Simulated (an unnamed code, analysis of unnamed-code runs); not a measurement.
**Preparing LiF (Fm-3m) as a host crystal**

Aim: the runs on the perfect crystal LiF (Fm-3m) that a defect calculation needs first.

Calculated with the unnamed code; plane-wave PAW DFT, LDA; relaxation of the host's cell and atoms, in the first sound run; inputs show where later runs differ.

The structure was built from a prototype and need not be the compound's stable phase.

## Step 1: The starting structure

The structure is cubic, space group Fm-3m (No. 225). The conventional cell has a = 4.008 Å, b = 4.008 Å, c = 4.008 Å, α = 90.00°, β = 90.00°, γ = 90.00°. Li has 6 F at 2.00 Å nearest. Nearest to F lie 6 Li at 2.00 Å. Farther neighbours and most contacts between anions are not listed.

## Step 2: Host cell relaxation

Cell and atoms are relaxed together, until forces and stress fall under their thresholds.

Contents of cell/input.yaml:

```yaml
crystal:
  lattice:
    - [0.0, 2.0037962, 2.0037962]
    - [2.0037962, 0.0, 2.0037962]
    - [2.0037962, 2.0037962, 0.0]
  atoms:
    - { symbol: Li, position: [0.0, 0.0, 0.0] }
    - { symbol: F, position: [0.5, 0.5, 0.5] }
basis:
  ecutwfc: 420
  xc_grid: 2
hamiltonian:
  xc: lda
kpoints:
  mp_grid: { grid: [12, 12, 12] }
scf:
  occupations: { method: fixed }
  max_iter: 100
relax:
  f_tol: 0.005
  max_steps: 60
  cell: {}
output:
  forces: true
  stress: true
checkpoint:
  write: "../cell.run"
  compress: false
  write_wavefunctions: false
  write_every: 100000
```

Command:

```
$ dft run input.yaml --threads 4 --pin off --max-ram 7536MiB --backend cpu --events-out ev --progress --plain --runs-dir out
```

Numbers of over 12 decimals in the logs are rounded to 6 here.

The log of the run:

```text
[... repeated set-up lines and file paths are left out, and long positions are rounded to six places ...]
Engine: dft, aarch64-unknown-linux-gnu
Pseudopotentials: kind: paw
Pseudopotential: Li, paw, valence charge 3, recommended cutoff 420 eV (normal), Li.paw
Pseudopotential: F, paw, valence charge 7, recommended cutoff 420 eV (normal), F.paw
Functional definition: SPW92
  exchange = slater_x
  correlation = pw_c
Crystal: 2 atoms, lattice volume = 16.091 Å³
Basis set: ecut = 420 eV, 331 PW (Γ), exchange–correlation on 40×40×40 points (8 copies of the dense FFT grid, shifted against one another)
Bands: 9, of which v1, the nominal top of the filled ones, is band 5 counted from 1 (4 counted from 0)
Symmetry: 48 space group operations
Space group: Fm-3m (ITA 225), of the structure as read, at distance tolerance 2.5e-5 Å
k-points: 72 of 1728
Non-local potential: Li, projectors of the file, l = 0: 3, l = 1: 2, l = 2: 1
Non-local potential: F, projectors of the file, l = 0: 2, l = 1: 2, l = 2: 1
PAW form: soft (Blöchl's): semilocal exchange-correlation on the pseudo side does not see the compensation charge
PAW frozen core: F, regenerated for the run's functional, and the local potential with it (the file was generated under x = pbe(κ = 0.804, μ = 0.219515), c = pbe(β = 0.066725))
PAW one-centre angular grid: Li, 110 points (default); XC on 64 Gauss nodes
PAW one-centre angular grid: F, 110 points (default); XC on 64 Gauss nodes
Initial density: superposition of atomic densities (neutral atoms: chi_scale 0, normalization atom), corrected by the library's trained network
Initial wavefunctions: pseudopotential atomic-orbital guess
Functional: x = slater, c = lda
SCF iter   1: F=—  HF=-998.696701 eV  |F-HF|=—  |Δ(HF+E_count)|=         —  Δρ=2.12e-2  dr2=4.95e-2  ethr=1.77e-3  ⟨swp⟩=3.9  Hψ=3484  notcnv=0  defer=127
preconditioner: auto → none  [insulator: Δε(μ)=8.752 eV  Ē_g=22.163 eV  n_scr=0 (ndim 8)  ℏωp=26.2 eV  f_vac=0.000  ε∞_Penn≈2.4]
SCF iter   2: F=—  HF=-998.678581 eV  |F-HF|=—  |Δ(HF+E_count)|=   1.81e-2  Δρ=9.64e-3  dr2=5.86e-3  ethr=4.95e-4  ⟨swp⟩=3.0  Hψ=1660  notcnv=0  defer=138
SCF iter   3: F=—  HF=-998.675942 eV  |F-HF|=—  |Δ(HF+E_count)|=   2.64e-3  Δρ=2.05e-3  dr2=3.63e-4  ethr=5.86e-5  ⟨swp⟩=2.6  Hψ=1051  notcnv=0  defer=140
SCF iter   4: F=—  HF=-998.675577 eV  |F-HF|=—  |Δ(HF+E_count)|=   3.65e-4  Δρ=3.69e-4  dr2=7.49e-6  ethr=3.63e-6  ⟨swp⟩=2.0  Hψ=1086  notcnv=0  defer=132
SCF iter   5: F=—  HF=-998.675569 eV  |F-HF|=—  |Δ(HF+E_count)|=   7.80e-6  Δρ=4.94e-5  dr2=3.17e-7  ethr=7.49e-8  ⟨swp⟩=2.0  Hψ=730  notcnv=0  defer=2
SCF iter   6: F=-998.675569 eV  HF=-998.675569 eV  |F-HF|=2.71e-10  |Δ(HF+E_count)|=   1.33e-7  Δρ=1.87e-6  dr2=3.98e-10  ethr=1.00e-9  ⟨swp⟩=3.9  Hψ=1759  notcnv=0
SCF 1 converged in 6 iterations: F = -998.675569 eV  dr2 = 3.98e-10
  greatest PAW one-centre occupation: 1.000 electrons in one spin orbital (limit 2), on the Li atom at site 0 (counted from 0), in its partial waves of l = 0
relax step   1: F+E_penalty+E_count = -998.67556889 eV  Δ(F+E_penalty+E_count) = +0.000e0 eV  max|allowed force component| = 8.921e-29 eV/Å  Δτ_max = 0.0000 Å  P = -5.541 GPa  Ω = 16.091 Å³  (6 SCF iters, dr2 threshold 1.00e-7 eV, accepted)
[... the SCF cycles and remarks between the steps are left out from here to the last step ...]
relax step   2: F+E_penalty+E_count = -998.68840608 eV  Δ(F+E_penalty+E_count) = -1.284e-2 eV  max|allowed force component| = 1.004e-29 eV/Å  Δτ_max = 0.0000 Å  P = -3.813 GPa  Ω = 15.732 Å³  energy of the carried Pulay correction = +2.322e-3 eV  (4 SCF iters, dr2 threshold 2.00e-7 eV, accepted)
relax step   3: F+E_penalty+E_count = -998.70178441 eV  Δ(F+E_penalty+E_count) = -1.338e-2 eV  max|allowed force component| = 6.370e-29 eV/Å  Δτ_max = 0.0000 Å  P = +0.287 GPa  Ω = 14.994 Å³  energy of the carried Pulay correction = +7.263e-3 eV  (5 SCF iters, dr2 threshold 2.00e-7 eV, accepted)
relax step   4: F+E_penalty+E_count = -998.70148807 eV  Δ(F+E_penalty+E_count) = +2.963e-4 eV  max|allowed force component| = 6.906e-29 eV/Å  Δτ_max = 0.0000 Å  P = -0.012 GPa  Ω = 15.043 Å³  energy of the carried Pulay correction = +6.925e-3 eV  (3 SCF iters, dr2 threshold 2.00e-7 eV, accepted)
relax step   5: F+E_penalty+E_count = -998.69672429 eV  Δ(F+E_penalty+E_count) = +4.764e-3 eV  max|allowed force component| = 2.156e-29 eV/Å  Δτ_max = 0.0000 Å  P = -0.641 GPa  Ω = 15.043 Å³  stress off target by 6.41e-1 GPa  SCF on the basis re-selected at this cell (its energy is not comparable with the rows above)  (5 SCF iters)
relax step   6: F+E_penalty+E_count = -998.69763126 eV  Δ(F+E_penalty+E_count) = -9.070e-4 eV  max|allowed force component| = 4.306e-30 eV/Å  Δτ_max = 0.0000 Å  P = -0.004 GPa  Ω = 14.940 Å³  energy of the carried Pulay correction = +6.986e-4 eV  (4 SCF iters, dr2 threshold 2.00e-7 eV, accepted)
relax step   7: F+E_penalty+E_count = -998.69688623 eV  Δ(F+E_penalty+E_count) = +7.450e-4 eV  max|allowed force component| = 7.979e-30 eV/Å  Δτ_max = 0.0000 Å  P = -0.055 GPa  Ω = 14.940 Å³  stress off target by 5.53e-2 GPa  SCF on the basis re-selected at this cell (its energy is not comparable with the rows above)  (5 SCF iters)
relax step   8: F+E_penalty+E_count = -998.69694933 eV  Δ(F+E_penalty+E_count) = -6.310e-5 eV  max|allowed force component| = 5.982e-29 eV/Å  Δτ_max = 0.0000 Å  P = -0.002 GPa  Ω = 14.931 Å³  energy of the carried Pulay correction = +6.153e-5 eV  (3 SCF iters, dr2 threshold 7.63e-9 eV, accepted)
iter 1 solved again at ethr=1.58e-6 eV; its pass at ethr=3.10e-3 eV (dr2=1.58e-4 eV) is discarded
SCF iter   1: F=—  HF=-998.696942 eV  |F-HF|=—  |Δ(HF+E_count)|=         —  Δρ=7.14e-6  dr2=2.98e-9  ethr=1.58e-6  ⟨swp⟩=1.7  Hψ=4938  notcnv=0  defer=129
eigensolver tolerance schedule: the retry pair's looser diagonalisation over-reported the residual by 52929.71 of it (diagonalisation noise at an unbounded share of the residual, at the tolerance the schedule requests for it); [...]
SCF iter   2: F=—  HF=-998.696943 eV  |F-HF|=—  |Δ(HF+E_count)|=   9.20e-7  Δρ=2.81e-6  dr2=5.93e-10  ethr=2.98e-11  ⟨swp⟩=2.0  Hψ=1008  notcnv=0  defer=1
SCF iter   3: F=—  HF=-998.696943 eV  |F-HF|=—  |Δ(HF+E_count)|=  6.15e-11  Δρ=1.89e-6  dr2=2.64e-10  ethr=5.93e-12  ⟨swp⟩=2.4  Hψ=966  notcnv=0  defer=1
SCF iter   4: F=-998.696943 eV  HF=-998.696943 eV  |F-HF|=1.02e-12  |Δ(HF+E_count)|=  6.36e-11  Δρ=1.43e-7  dr2=9.43e-13  ethr=1.00e-12  ⟨swp⟩=3.0  Hψ=2547  notcnv=0
SCF 9 converged in 4 iterations: F = -998.696943 eV  dr2 = 9.43e-13
relax step   9: F+E_penalty+E_count = -998.69694327 eV  Δ(F+E_penalty+E_count) = +6.056e-6 eV  max|allowed force component| = 3.504e-29 eV/Å  Δτ_max = 0.0000 Å  P = -0.003 GPa  Ω = 14.931 Å³  stress off target by 3.50e-3 GPa  SCF on the basis re-selected at this cell (its energy is not comparable with the rows above)  (4 SCF iters)
basis re-selected at this cell: Δ(F+E_penalty+E_count) = +6.056e-6 eV, ΔP = -0.002 GPa vs the last step (what re-selecting the basis moved, of the pressure what is left beyond the Pulay correction that the steps carried, after the strain that the cell walked [...]
SCF converged after 4 iterations
Free energy (F): -998.696943 eV
Harris-Foulkes:  -998.696943 eV  (|F-HF|=1.02e-12)
Internal energy: -998.696943 eV  (E = F + TS)
E sigma→0 (E₀):  -998.696943 eV
Fermi energy:    1.350933 eV
--- Per-component energies (eV) ---
  E_band       = -112.086455
  E_kinetic    = 229.820117
  E_local      = -612.997298  (includes V_loc(G=0)·N_el)
  E_nonlocal   = 43.072437
  E_hartree    = 211.781829
  E_xc         = -89.968600
  E_vxc        = -116.592724  (∫ρ·V_xc dr)
  E_paw        = -206.413605  (= ΣΔE_a)
  E_vpaw       = -78.954725  (= ΣTr[D̂ρ^β])
  E_aug_tail   = 0.002072  (compensation charges beyond the density's cutoff)
  E_ewald      = -574.107147
  E_core_change = 0.113252  (= ΣΔE_core)
  E_smearing   = -0.000000  (= −TS)
  E_closure    = 0.000000  (closes the sum)
  Σ components = -998.696943   (vs F -998.696943, Δ=0.00e0)
--- Forces (eV/Å), atoms counted from 1 ---
  atom   1  Li     0.00000000    -0.00000000    -0.00000000
  atom   2  F     -0.00000000     0.00000000     0.00000000
  max |Σ_I F_I| component: 6.46e-29 eV/Å
--- Stress (GPa, compression-positive) ---
       -0.003496      -0.000000      -0.000000
       -0.000000      -0.003496      -0.000000
       -0.000000      -0.000000      -0.003496
  P = ⅓ Tr σ = -0.0035 GPa (-0.035 kbar)
--- Relaxed structure (6 steps of the walk, 6 accepted, 3 SCFs on fresh bases) ---
  F+E_penalty+E_count = -998.69694327 eV   max|allowed force component| = 3.504e-29 eV/Å   (the final SCF, on the basis selected at the relaxed cell)
  cell:  # Å, volume = 14.9313 Å³
    - [0, 1.954442, 1.954442]
    - [1.954442, 0, 1.954442]
    - [1.954442, 1.954442, 0]
  atoms:
    - { symbol: Li, position: [0, 0, 0] }
    - { symbol: F, position: [0.500000, 0.500000, 0.500000] }
```

It took 1.8 s on 4 threads of Arm Neoverse V2, shared host; peak memory 0.26 GiB; 5 s of CPU time.

The steps of the relaxation:

```csv
step,energy less that of the first step (eV),largest force component (eV/Å),pressure (GPa),volume (Å³)
1,0.0000,0.0000,-5.54,16.09
2,-0.0128,0.0000,-3.81,15.73
3,-0.0262,0.0000,0.29,14.99
4,-0.0259,0.0000,-0.01,15.04
5,-0.0212,0.0000,-0.64,15.04
6,-0.0221,0.0000,0.00,14.94
7,-0.0213,0.0000,-0.06,14.94
8,-0.0214,0.0000,0.00,14.93
9*,-0.0214,0.0000,0.00,14.93
```

Relaxation steps marked * repeat the geometry before them on a plane-wave basis chosen anew for their cell, so energy and pressure can jump there. The log counts 3 steps on a newly chosen plane-wave basis, not all of them marked here; energy and pressure can jump at such steps.

The run keeps the 48 symmetry operations that it works with, so distortions that break them were not tested.

```csv
"conventional cell, symmetrised",before,after,change
a (Å),4.008,3.909,-2.5 %
b (Å),4.008,3.909,-2.5 %
c (Å),4.008,3.909,-2.5 %
volume (Å³/atom),8.05,7.47,-7.2 %
```

The relaxed structure:

```xyz
2
Lattice="0.0000 1.9544 1.9544 1.9544 0.0000 1.9544 1.9544 1.9544 0.0000" Properties=species:S:1:pos:R:3 pbc="T T T"
Li    0.0000    0.0000    0.0000
F     1.9544    1.9544    1.9544
```

This step gave:

```yaml
pressure: -0.003496 GPa
```

The relaxation ends with a pressure of 0.00 GPa.

## Step 3: Dielectric tensors of the host

The response to a uniform electric field gives the electronic dielectric tensor.

This step: plane-wave PAW DFPT, PBEsol; dielectric tensors, Born charges and zone-centre modes of the host (unnamed code).

Contents of eps/input.yaml:

```yaml
crystal:
  lattice:
    - [0.0, 1.9544421189, 1.9544421189]
    - [1.9544421189, 0.0, 1.9544421189]
    - [1.9544421189, 1.9544421189, 0.0]
  atoms:
    - { symbol: Li, position: [0.0, 0.0, 0.0] }
    - { symbol: F, position: [0.5, 0.5, 0.5] }
basis:
  ecutwfc: 420
hamiltonian:
  xc: pbesol
kpoints:
  mp_grid: { grid: [10, 10, 10] }
scf:
  occupations: { method: fixed }
  max_iter: 100
phonons:
  method: dfpt
  dielectric: true
  rigid_motions: translations
```

The log of the run:

```text
[...]
Crystal: 2 atoms, lattice volume = 14.931 Å³
Basis set: ecut = 420 eV, 283 PW (Γ), exchange–correlation on 40×40×40 points (8 copies of the dense FFT grid, shifted against one another)
Bands: 9, of which v1, the nominal top of the filled ones, is band 5 counted from 1 (4 counted from 0)
Symmetry: 48 space group operations
k-points: 102 of 1000 (irreducible under 8 space group operations, time reversal used)
[...]
SCF iter   1: F=—  HF=-1006.543430 eV  |F-HF|=—  |Δ(HF+E_count)|=         —  Δρ=1.55e-2  dr2=2.14e-2  ethr=1.77e-3  ⟨swp⟩=3.9  Hψ=5125  notcnv=0  defer=175
[...]
SCF iter   7: F=-1006.535147 eV  HF=-1006.535147 eV  |F-HF|=3.68e-11  |Δ(HF+E_count)|=  8.55e-10  Δρ=7.12e-7  dr2=5.40e-11  ethr=1.00e-12  ⟨swp⟩=4.2  Hψ=4656  notcnv=0
SCF 1 converged in 7 iterations: F = -1006.535147 eV  dr2 = 5.40e-11
[...]
NSCF: frozen V_eff on 2 k-points
DFPT response loops at Γ: preconditioner auto → none (the input reference at scf.mixing.eps_inf says where Resta's filter doesn't serve); β = 0.50; Broyden in place of MSR1
SCF converged after 7 iterations
Free energy (F): -1006.535147 eV
[...]
Internal energy: -1006.535147 eV  (E = F + TS)
E sigma→0 (E₀):  -1006.535147 eV
Fermi energy:    1.668573 eV
[...]
--- Band table (eV; the first three rows and the last of 102) ---
[...]
[... further k-points left out ...]
--- Phonons (Γ-DFPT): 2 representative perturbations + reference, on 102 of 1000 k-points (Σ response iterations 7) ---
  k mesh reduced under 8 symmetry operations, with k and −k counted as one. Each operation leaves every solved perturbation unchanged. A smaller set is not considered because the run solves the response to a homogeneous field
  ASR residual: 3.949e-4 → 0.000e0 eV/Å²; symmetrization residual: 8.017e-8 eV/Å²
  ASR residual per site (eV/Å²): 2.98e-5 3.95e-4
  Γ frequencies (cm⁻¹): 0.00 0.00 0.00 363.03 363.03 363.03
  ε∞ (high-frequency dielectric tensor):
        2.111443    -0.000000    -0.000000
        0.000000     2.111443    -0.000000
        0.000000     0.000000     2.111443
  ε⁰ (static dielectric tensor: ions relaxed, cell fixed):
        7.434505     0.000000    -0.000000
        0.000000     7.434505     0.000000
       -0.000000     0.000000     7.434505
  ε⁰ − ε∞ (ionic part):
        5.323063     0.000000    -0.000000
        0.000000     5.323063     0.000000
       -0.000000     0.000000     5.323063
  softest optical mode at Γ: 363.03 cm⁻¹; the repairs (sum rule, projections) moved no ω² at Γ by more than (2.38 cm⁻¹)²
  Born effective charges Z* (e; rows j = field, columns β = displacement):
    site 0:
         1.04022    0.00000   -0.00000
        -0.00000    1.04022    0.00000
         0.00000   -0.00000    1.04022
    site 1:
        -1.04022   -0.00000    0.00000
         0.00000   -1.04022   -0.00000
         0.00000    0.00000   -1.04022
  Z* charge neutrality: 6.894e-6 e pre-enforcement
  k-mesh period / interband length: 27.6 Å / 0.78 Å = 35.46 at k = (0.0000, 0.0000, -0.5000), direct gap 11.319 eV — 14 or more, which is no proof of convergence
  optical modes at Γ without the LO–TO term, one row a degenerate level:
      ω (cm⁻¹)  modes    IR ((D/Å)²/amu)
        363.03      3            14.7334
  optical modes at Γ + LO–TO along q̂ = [1.0000, 0.0000, 0.0000]:
      ω (cm⁻¹)  modes    IR ((D/Å)²/amu)
        363.03      2             9.8223
        681.20      1             4.9111
  optical modes at Γ + LO–TO along q̂ = [0.0000, 1.0000, 0.0000]:
      ω (cm⁻¹)  modes    IR ((D/Å)²/amu)
        363.03      2             9.8223
        681.20      1             4.9111
  optical modes at Γ + LO–TO along q̂ = [0.0000, 0.0000, 1.0000]:
      ω (cm⁻¹)  modes    IR ((D/Å)²/amu)
        363.03      2             9.8223
        681.20      1             4.9111
```

It took 2.4 s on 4 threads; peak memory 0.31 GiB.

Reading the cycles: dr2 is the Hartree energy of the density residual (eV), the measure of convergence; HF is the Harris–Foulkes estimate of the energy, which meets the free energy F at convergence.

Electronic dielectric tensor:

```
2.11 0.00 0.00
0.00 2.11 0.00
0.00 0.00 2.11
```

Static dielectric tensor:

```
7.43 0.00 0.00
0.00 7.43 0.00
0.00 0.00 7.43
```

The electronic dielectric tensor is isotropic, 2.11. The static dielectric tensor is isotropic, 7.43.

(Part 1 of 2 ends here.)

[Logs are printed without paths, hosts, clocks, repeated set-up lines and the standing remarks that a program may print on its own settings, such as how far it seeks lower states.]

[Hosts, paths, dates, database ids (printed as entryN), source tags and the programs' standing remarks are cut or masked in the printed files.]

[Runs of the host that timed out are not shown.]

[For some hosts the program warned that the k-mesh of the response run may be too coarse for force constants and the static dielectric constant; such warnings are not always shown.]
